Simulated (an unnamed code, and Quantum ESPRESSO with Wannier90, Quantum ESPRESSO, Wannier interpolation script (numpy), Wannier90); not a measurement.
# TiRh in the unnamed code and in Quantum ESPRESSO with Wannier90

The same cell of TiRh goes through two programs. Which numbers are robust?

Program: unnamed code, and Quantum ESPRESSO with Wannier90. Level of theory: PBE, plane waves, spinors with spin–orbit coupling; Wannier interpolation. Results are calculated unless marked as measured.

### Step 1. Starting point

It takes space group P4/mmm (No. 123, tetragonal). The conventional cell has a = 2.988 Å, b = 2.988 Å, c = 3.350 Å, α = 90.00°, β = 90.00°, γ = 90.00°. Nearest to Ti lie 8 Rh at 2.70 Å and 4 Ti at 2.99 Å. Nearest to Rh lie 8 Ti at 2.70 Å and 4 Rh at 2.99 Å. Farther neighbours are not listed.

The cell is taken from the Crystallography Open Database. 

### Step 2. Self-consistent run, the unnamed code

Without spin–orbit coupling the spin Hall conductivity of a non-magnetic crystal vanishes, so the run uses two-component states. It also sets the energy scale for the windows of the Wannier step. A path through the zone is solved too, as a test for the model.

Input file input.yaml:

```yaml
crystal:
  lattice:
    - [2.988, 0.0, 0.0]
    - [0.0, 2.988, 0.0]
    - [0.0, 0.0, 3.35]
  atoms:
    - { symbol: Ti, position: [0.5, 0.5, 0.5] }
    - { symbol: Rh, position: [0.0, 0.0, 0.0] }
kpoints:
  mp_grid: { grid: [7, 7, 6] }
  band_path:
    path:
      - [0.0, 0.0, 0.0]
      - [0.0, 0.5, 0.0]
      - [0.5, 0.5, 0.0]
      - [0.0, 0.0, 0.0]
      - [0.0, 0.0, 0.5]
      - [0.0, 0.5, 0.5]
    npoints: 15
scf:
  occupations: { method: fermi_dirac, width: 0.05 }
  n_extra_bands: 25
  max_iter: 120
hamiltonian:
  xc: pbe
magnetization:
  noncollinear: true
  spin_orbit: true
output:
  write_bands: true
  eigenvalues: true
checkpoint:
  write: ck
```

Command:

```
$ dft run input.yaml --threads 2 --pin off --max-ram 6144MiB --backend cpu --events-out ev --progress --plain --runs-dir out
```

Numbers of over 12 decimals in the logs are rounded to 6 here.

Output:

```text
scf.n_extra_bands = 25 over 29 filled bands (N_el = 29.0): the run solves 54 bands
Engine: dft, aarch64-unknown-linux-gnu
Pseudopotentials: kind: paw_fr
Pseudopotential: Ti, paw_fr, valence charge 12, recommended cutoff 420 eV (normal), Ti.paw#standard-fr
Pseudopotential: Rh, paw_fr, valence charge 17, recommended cutoff 420 eV (normal), Rh.paw#standard-fr
Functional definition: PBE
[...]
k-point 0: bands = [... 25 lower, 16.0923, 16.7341, 16.7341, 18.8160, 18.8160, 19.7034, 19.7034, 20.9966, ... 21 higher]
  k-point 1: bands = [... 25 lower, 16.1253, 16.8234, 16.8234, 18.4684, 18.4684, 19.6134, 19.6134, 20.5243, ... 21 higher]
  k-point 2: bands = [... 25 lower, 16.2185, 17.0236, 17.0236, 17.7028, 17.7028, 18.9835, 18.9835, 19.6285, ... 21 higher]
  k-point 39: bands = [... 25 lower, 16.6375, 16.7471, 16.7471, 17.4595, 17.4595, 18.3716, 18.3716, 20.6611, ... 21 higher]
[key lines of the parts left out:]
SCF converged after 11 iterations
Magnetization: |M| = 0.0000 μB,  M = (+0.0000, +0.0000, +0.0000) μB
Free energy (F): -8905.926018 eV
Fermi energy:    18.513915 eV
```

Elapsed: 17 s, on 2 threads of Arm Neoverse V1, shared host; peak memory 0.47 GiB; 34 s of CPU time.

Read from the output:

* Fermi energy: 18.51 eV

The run, held to time reversal, converged; its Fermi energy lies at 18.51 eV on this program's zero.

### Step 3. Overlaps and projections

The dense sums are done on a tight-binding model made from this coarse mesh. The frozen window covers the Fermi energy, where the model has to be best; the outer window reaches high to give the trial orbitals states to project on.

Trial orbitals: Ti 4s, Ti 4p, Ti 3d, Rh 5s, Rh 5p and Rh 4d (36 spinor functions). The windows are counted from the Fermi energy of the run before: outer to 41.0 eV above it, frozen to 3.0 eV.

input.yaml, the sections that differ from step 2:

```yaml
kpoints:
  mp_grid: { grid: [7, 7, 6] }
checkpoint:
  read: ck
output:
  wannier:
    kmesh: [5, 5, 4]
    projections:
      - { species: Ti, l: s, shell: 4 }
      - { species: Ti, l: p, shell: 4 }
      - { species: Ti, l: d, shell: 3 }
      - { species: Rh, l: s, shell: 5 }
      - { species: Rh, l: p, shell: 5 }
      - { species: Rh, l: d, shell: 4 }
    seedname: w
    disentanglement:
      window: [10.91, 59.5]
      frozen_window: [10.91, 21.51]
      conv_tol: 1.0e-07
      mix: 1.0
    minimise: true
    conv_tol: 1.0e-05
    max_iter: 1500
    write_tb: true
# crystal, scf, hamiltonian, magnetization: as in step 2
```

Output:

```text
Ti: the file doesn't list 4p, so it is added from the neutral free atom; the dataset's partial waves leave at most 2.0e-3 of an orbital's norm unspanned inside its sphere
Rh: the file doesn't list 5p, so it is added from the neutral free atom; the dataset's partial waves leave at most 1.1e-4 of an orbital's norm unspanned inside its sphere
[...]
Crystal: 2 atoms, lattice volume = 29.909 Å³
[...]
k-point 2: bands = [... 25 lower, 16.2184, 17.0236, 17.0236, 17.7028, 17.7028, 18.9835, 18.9835, 19.6285, ... 21 higher]
  k-point 39: bands = [... 25 lower, 16.6375, 16.7470, 16.7470, 17.4595, 17.4595, 18.3715, 18.3715, 20.6611, ... 21 higher]
Wannier search: line search 1 of at most 1500: gauge-dependent spread (as the search counts it) 17.4009979 Å², largest recent change 7.7e0 Å² and fall left 5.9e-2 Å² against conv_tol 1.0e-5 Å², 0 stops escaped
[key lines of the parts left out:]
SCF converged after 3 iterations
Magnetization: |M| = 0.0000 μB,  M = (+0.0000, +0.0000, +0.0000) μB
Free energy (F): -8905.926018 eV
Fermi energy:    18.513896 eV
```

It took 66 s on 2 threads; peak memory 0.83 GiB; 2 min of CPU time.

Numbers from this step:

| Quantity | Value |
| --- | --- |
| gauge-invariant spread | 27.91 Å² |
| total spread | 33.87 Å² |
| line searches of the spread | 35 |
| subspace iterations | 110 |
| mean miss of frozen states between mesh points | 0.003069 eV |

The run warns that some states missed the solver's threshold; the test on the path below shows whether that reached the model.

### Step 4. Sums over the zone

The spin Berry curvature peaks sharply where spin–orbit coupling splits states near the Fermi energy, so the sum is repeated on finer meshes, and a temperature smooths the occupation step.

A script picks the subspace from the projections, lowers the spread by a short descent, and takes spin and orbital operators from the orthonormalised projections. Pairs of states closer than 0.02 eV are damped in the spin and orbital sums (the key broadening serves the optics alone). Meshes are rounded to multiples of the Wannier mesh, and the results are averaged over the point group, which imposes its zeros and equalities. The tops of the windows are set anew from the energies on the Wannier mesh. The key l_leaves_out drops the listed p shells from the orbital operator. 

Input file berry.in:

```
seed = w
model = projections
fermi_energy = 18.51391
temperature = 300
threads = 2
electrons = 13
meshes = 20 20 16  40 40 32  60 60 48
reduce_mesh = true
outer_window = 10.91 59.18
frozen_window = 10.91 21.51
subspace_iterations = 15
spread_steps = 150
start = atomic
l_leaves_out = 2 5  # p shells of the metals
broadening = 0.2
bands_file = bands.tsv
path = 0 0 0  0 0.5 0  0.5 0.5 0  0 0 0  0 0 0.5  0 0.5 0.5
check_window = 1.5
```

Command:

```
$ python berry.py berry.in
```

Output:

```text
Wannier interpolation of Berry-phase quantities

 bands 88, functions 36, k-points 100 (5 5 4), neighbours 6
 states in the outer window: 64 to 70; frozen: 20 to 24
 subspace: Omega_I = 28.0777 A^2 after 15 iterations; least singular value of the projections 4.58e-02; spread descent 48 steps; share on the trial orbitals 0.9873
 total spread 45.4983 A^2
   n      centre (A)                     spread (A^2)
   1    1.4940    1.4940    1.6750     1.4209
   2    1.4940    1.4940    1.6750     1.4209
   3    1.4940    1.4940    1.6750     2.0114
   4    1.4940    1.4940    1.6750     2.0114
   5    1.4940    1.4940    1.6750     2.0104
   6    1.4940    1.4940    1.6750     2.0104
[...]
sums are averaged over 32 operations of the point group (16 with time reversal)
 Fermi level of the model for 13 electrons at 300 K: 18.5088 eV (-5 meV from the typed one)

 bands on the path within 1.5 eV of the Fermi level: miss against the run's own, r.m.s. 22.7 meV, largest 184 meV (1050 levels)
 model ready after 20 s

 anomalous Hall conductivity at the Fermi level (S/cm)
   mesh            T = 0: yz          zx          xy    |  T: yz          zx          xy       seconds   points summed
   20   20   16          0.0         0.0         0.0  |         0.0         0.0         0.0      10.4      6400
   40   40   32          0.0         0.0         0.0  |         0.0         0.0         0.0      18.3      7500
   60   60   48          0.0         0.0         0.0  |         0.0         0.0         0.0      37.1     19600
 mesh 20 20 16: spin Hall z:xy x:yz y:zx     115.0      92.1     152.6; orbital    3233.8    2897.5    2704.9; Nernst   0.000   0.000   0.000
 mesh 40 40 32: spin Hall z:xy x:yz y:zx     186.7     115.8     162.9; orbital    3228.0    2928.2    2699.4; Nernst   0.000   0.000   0.000
 mesh 60 60 48: spin Hall z:xy x:yz y:zx     154.2     109.3     153.0; orbital    3170.5    2931.4    2700.4; Nernst   0.000   0.000   0.000
 largest part removed by the averaging on the shifted mesh 20 20 16 (noise of model and mesh): ahc 0, shc 128, ohc 431

 at the Fermi level, T = 300 K: states below 12.998, density of states 2.822 /eV a cell
[...]
plasma energies xx yy zz (eV):    5.336    5.336    6.445
[...]
spin Hall conductivity ((hbar/e) S/cm); rows current, columns field
   x         0.0        0.0        0.0
             0.0        0.0      109.3
             0.0     -153.0        0.0
   y         0.0        0.0     -109.3
             0.0        0.0        0.0
           153.0        0.0        0.0
   z         0.0      154.2        0.0
          -154.2        0.0        0.0
             0.0        0.0        0.0
 orbital (atom-centred) Hall conductivity ((hbar/e) S/cm); rows current, columns field
   x         0.0        0.0        0.0
             0.0        0.0     2931.4
             0.0    -2700.4        0.0
   y         0.0        0.0    -2931.4
             0.0        0.0        0.0
          2700.4        0.0        0.0
   z         0.0     3170.5        0.0
         -3170.5        0.0        0.0
             0.0        0.0        0.0
[...]
done after 86 s
```

The job ended after 87 s (2 threads; peak memory 0.43 GiB).

The model follows the run's bands within 1.5 eV of the Fermi energy to 23 meV r.m.s. and 184 meV at worst, inside the 50 and 400 meV that were set as limits.

On the meshes from coarse to fine the spin Hall component z:xy at 300 K reads 115, 187 and 154 (hbar/e) S/cm. The last step changes it by about 21 %, so the sum is not converged.

T = 300 K, mesh [60, 60, 48]. Spin Hall conductivity against shift of the Fermi energy, zero at the neutral filling; values in (hbar/e) S/cm:

| shift of the Fermi energy (eV) | z:xy | x:yz | y:zx |
| --- | --- | --- | --- |
| -1.50 | -9.2 | 118 | 124 |
| -1.40 | 8.9 | 130 | 137 |
| -1.35 | 13.7 | 144 | 150 |
| -1.25 | 15.9 | 205 | 214 |
| -1.20 | 17.1 | 248 | 257 |
| -1.10 | 26 | 320 | 330 |
| -1.00 | 27.7 | 592 | 598 |
| -0.95 | 21.9 | 329 | 333 |
| -0.85 | 24.1 | 134 | 136 |
| -0.75 | 47.3 | 131 | 132 |
| -0.70 | 74.4 | 157 | 155 |
| -0.60 | 97 | 167 | 162 |
| -0.55 | 89.7 | 156 | 151 |
| -0.45 | 79 | 142 | 139 |
| -0.35 | 73.2 | 110 | 124 |
| -0.30 | 55.7 | 102 | 121 |
| -0.20 | 55.4 | 88.8 | 116 |
| -0.10 | 73.3 | 90 | 123 |
| -0.05 | 105 | 94.8 | 131 |
| 0.00 | 154 | 109 | 153 |
| 0.05 | 220 | 73.5 | 127 |
| 0.10 | 259 | -55.4 | 5.6 |
| 0.20 | 91.3 | -145 | -97.8 |
| 0.30 | 129 | -74.1 | -34.5 |
| 0.35 | 244 | -29 | 4.4 |
| 0.45 | 296 | 0 | 30.5 |
| 0.55 | 311 | 9.9 | 36.6 |
| 0.60 | 324 | 72.3 | 84 |
| 0.70 | 410 | 99.6 | 104 |
| 0.75 | 488 | -1.7 | 25.4 |
| 0.85 | 403 | -126 | -67.3 |
| 0.95 | 238 | 5.6 | 38.6 |
| 1.00 | 193 | 102 | 126 |
| 1.10 | 147 | 217 | 245 |
| 1.20 | 107 | 192 | 240 |
| 1.25 | 151 | 165 | 202 |
| 1.35 | 104 | 97.8 | 111 |
| 1.40 | 72.7 | 116 | 120 |
| 1.50 | 80.7 | 120 | 120 |

### Step 5. Self-consistent run, Quantum ESPRESSO

The second program starts from the same cell.

Input file scf.in:

```
&control
  calculation = 'scf', prefix = 'w', outdir = './tmp', pseudo_dir = './pseudo'
/
&system
  ibrav = 0, nat = 2, ntyp = 2
  ecutwfc = 75
  occupations = 'smearing', smearing = 'fd', degauss = 0.003675
  nbnd = 55
  noncolin = .true., lspinorb = .true.
/
&electrons
  conv_thr = 1e-09, mixing_beta = 0.4, mixing_mode = 'plain', electron_maxstep = 100
/
CELL_PARAMETERS angstrom
 2.98800000 0.00000000 0.00000000
 0.00000000 2.98800000 0.00000000
 0.00000000 0.00000000 3.35000000
ATOMIC_SPECIES
 Ti 1.0 Ti.upf
 Rh 1.0 Rh.upf
ATOMIC_POSITIONS crystal
 Ti 0.50000000 0.50000000 0.50000000
 Rh 0.00000000 0.00000000 0.00000000
K_POINTS automatic
 7 7 6 0 0 0
```

Command:

```
$ OMP_NUM_THREADS=1 mpirun -n 2 pw.x -nk 2 -in scf.in > scf.out
```

Output:

```text
[excerpt: banner, timings and solver notes left out]
Program PWSCF v.7.5 starts
     bravais-lattice index     =            0
     lattice parameter (alat)  =       5.6465  a.u.
     unit-cell volume          =     201.8378 (a.u.)^3
     number of atoms/cell      =            2
     number of atomic types    =            2
     number of electrons       =        29.00
     number of Kohn-Sham states=           55
[...]
Called by electrons:
     Called by c_bands:
     Called by *egterg:
     Called by h_psi:
     General routines
     Parallel routines
=------------------------------------------------------------------------------=
   JOB DONE.
=------------------------------------------------------------------------------=
=------------------------------------------------------------------------------=
   JOB DONE.
=------------------------------------------------------------------------------=
[key lines of the parts left out:]
!    total energy              =    -353.36926284 Ry
the Fermi energy is    18.6672 ev
convergence has been achieved in  11 iterations
```

Numbers from this step:

| Item | Value |
| --- | --- |
| Fermi energy | 18.67 eV |

The run, held to time reversal, converged; its Fermi energy lies at 18.67 eV on this program's zero.

### Step 6. Non-self-consistent run

This interface needs every point of a uniform mesh, without symmetry, and many empty states for the outer window.

Input file nscf.in:

```
&control
  calculation = 'nscf', prefix = 'w', outdir = './tmp', pseudo_dir = './pseudo', verbosity = 'low'
/
&system
  ibrav = 0, nat = 2, ntyp = 2
  ecutwfc = 75
  occupations = 'smearing', smearing = 'fd', degauss = 0.003675
  nbnd = 90
  noncolin = .true., lspinorb = .true.
  nosym = .true., noinv = .true.
/
&electrons
  conv_thr = 1e-09, mixing_beta = 0.4, mixing_mode = 'plain', electron_maxstep = 100, diago_full_acc = .true.
/
CELL_PARAMETERS angstrom
 2.98800000 0.00000000 0.00000000
 0.00000000 2.98800000 0.00000000
 0.00000000 0.00000000 3.35000000
ATOMIC_SPECIES
 Ti 1.0 Ti.upf
 Rh 1.0 Rh.upf
ATOMIC_POSITIONS crystal
 Ti 0.50000000 0.50000000 0.50000000
 Rh 0.00000000 0.00000000 0.00000000
K_POINTS crystal
100
 0.0000000000 0.0000000000 0.0000000000 0.01000000
 0.0000000000 0.0000000000 0.2500000000 0.01000000
 0.0000000000 0.0000000000 0.5000000000 0.01000000
 ... (the rest of the uniform mesh)
```

Command:

```
$ OMP_NUM_THREADS=1 mpirun -n 2 pw.x -nk 2 -in nscf.in > nscf.out
```

Output:

```text
[excerpt: banner, timings and solver notes left out]
[banner, memory and clock lines left out]
     bravais-lattice index     =            0
     lattice parameter (alat)  =       5.6465  a.u.
     unit-cell volume          =     201.8378 (a.u.)^3
     number of atoms/cell      =            2
     number of atomic types    =            2
     number of electrons       =        29.00
     number of Kohn-Sham states=           90
     kinetic-energy cutoff     =      75.0000  Ry
     charge density cutoff     =     300.0000  Ry
[...]
Dense  grid:    17723 G-vectors     FFT dimensions: (  32,  32,  36)
     The potential is recalculated from file :
     ./tmp/w.save/charge-density
     Starting wfcs are   40 randomized atomic wfcs +   50 random wfcs
     Band Structure Calculation
     End of band structure calculation
     Number of k-points >= 100: set verbosity='high' to print the bands.
     the Fermi energy is    18.6786 ev
     (compare with:    18.6672 eV, computed in scf)
     XML data file, pseudopotentials, collected wavefunctions
```

### Step 7. The interface to Wannier90

Overlaps between neighbouring points give spreads and the position operator; the spin matrices serve the spin current.

Input file pw2wan.in:

```
&inputpp
  outdir = './tmp', prefix = 'w', seedname = 'w'
  write_mmn = .true., write_amn = .true., write_spn = .true., spn_formatted = .true.
/
```

Command:

```
$ OMP_NUM_THREADS=1 mpirun -n 2 pw2wannier90.x -in pw2wan.in > pw2wannier90.out
```

Output:

```text
[excerpt: banner, timings and solver notes left out]
[banner, memory and clock lines left out]
     Reading nscf_save data
     ./tmp/w.save/
     IMPORTANT: XC functional enforced from input :
     Exchange-correlation= PBE
                           (   1   4   3   4   0   0   0)
     Any further DFT definition will be discarded
     Please, verify this is what you really want
     Reading collected, re-writing distributed wavefunctions
      Spin CASE ( non-collinear )
  Wannier mode is: standalone
  -----------------
  *** Reading nnkp
  -----------------
[...]
0.500000    0.500000    0.560576  1  1  1    1.000000
[... cut ...]
  *** Compute  A projections
  Number of local k points =      100
  AMN calculated
  ---------------
  *** Compute  M
  ---------------
  Number of local k points =      100
  MMN calculated
  ------------------
  *** Compute  Spin
  ------------------
  Number of local k points =      100
  SPIN calculated
  *** Orbital terms are not computed
  *** SHC terms are not computed
  ----------------
  *** Write bands
  ----------------
  *** Plot info is not printed
  *** Parity info is not printed
  ------------
  *** Stop pp
  ------------
     Internal routines:
     Internal routines:
```

### Step 8. Wannier90

The subspace is chosen for smoothness across the zone with the frozen states kept; with no localisation steps the functions are the projections of the trial orbitals on that subspace.

Input file w.win:

```
num_wann = 36
num_bands = 74
exclude_bands = 1-16
dis_win_max = 62.54
dis_froz_max = 21.67
dis_num_iter = 100
dis_conv_tol = 1e-7
dis_mix_ratio = 0.8
num_iter = 0
conv_tol = 1e-6
conv_window = 4
num_print_cycles = 50
guiding_centres = true
spinors = true
spn_formatted = true
write_u_matrices = true
begin projections
f=0.500000,0.500000,0.500000:s;p;d
f=0.000000,0.000000,0.000000:s;p;d
end projections
begin unit_cell_cart
ang
 2.98800000 0.00000000 0.00000000
 0.00000000 2.98800000 0.00000000
 0.00000000 0.00000000 3.35000000
end unit_cell_cart
begin atoms_frac
Ti 0.50000000 0.50000000 0.50000000
Rh 0.00000000 0.00000000 0.00000000
end atoms_frac
mp_grid = 5 5 4
begin kpoints
 0.0000000000 0.0000000000 0.0000000000
 0.0000000000 0.0000000000 0.2500000000
 0.0000000000 0.0000000000 0.5000000000
 ... (the rest of the uniform mesh)
end kpoints
```

Command:

```
$ OMP_NUM_THREADS=1 mpirun -n 2 wannier90.x w > wannier90.out
```

Output:

```text
[excerpt: banners, tables of k-points and intermediate centres left out]
                                    SYSTEM
                                    ------
                              Lattice Vectors (Ang)
                    a_1     2.988000   0.000000   0.000000
                    a_2     0.000000   2.988000   0.000000
                    a_3     0.000000   0.000000   3.350000
                   Unit Cell Volume:      29.90928  (Ang^3)
                        Reciprocal-Space Vectors (Ang^-1)
                    b_1     2.102806   0.000000   0.000000
[...]
 All done: wannier90 exiting
```

Numbers from this step:

```yaml
gauge_invariant_spread: 27.08 Å²
diagonal_spread: 3.77e-5 Å²
off_diagonal_spread: 19.56 Å²
total_spread: 46.64 Å²
```

Interpolated by postw90 (geninterp) along a path through the zone, the model misses the run's bands near the Fermi energy by 18 meV r.m.s. (87 meV at most).

(Continued in part 2 of 2.)

[Logs and program files are shortened in this print: banners, set-up blocks, solver, clock and traceback lines can be left out without a mark of their own.]

[Logs are printed without paths, hosts, clocks, repeated set-up lines and the standing remarks that a program may print on its own settings, such as how far it seeks lower states.]

[Hosts, paths, dates, database ids (printed as entryN), source tags and the programs' standing remarks are cut or masked in the printed files.]

[Where a cell is said to come from a database of computed structures, the database is the Materials Project.]

[Lattice constants of own cells that a recipe calls measured were typed without a cited source.]
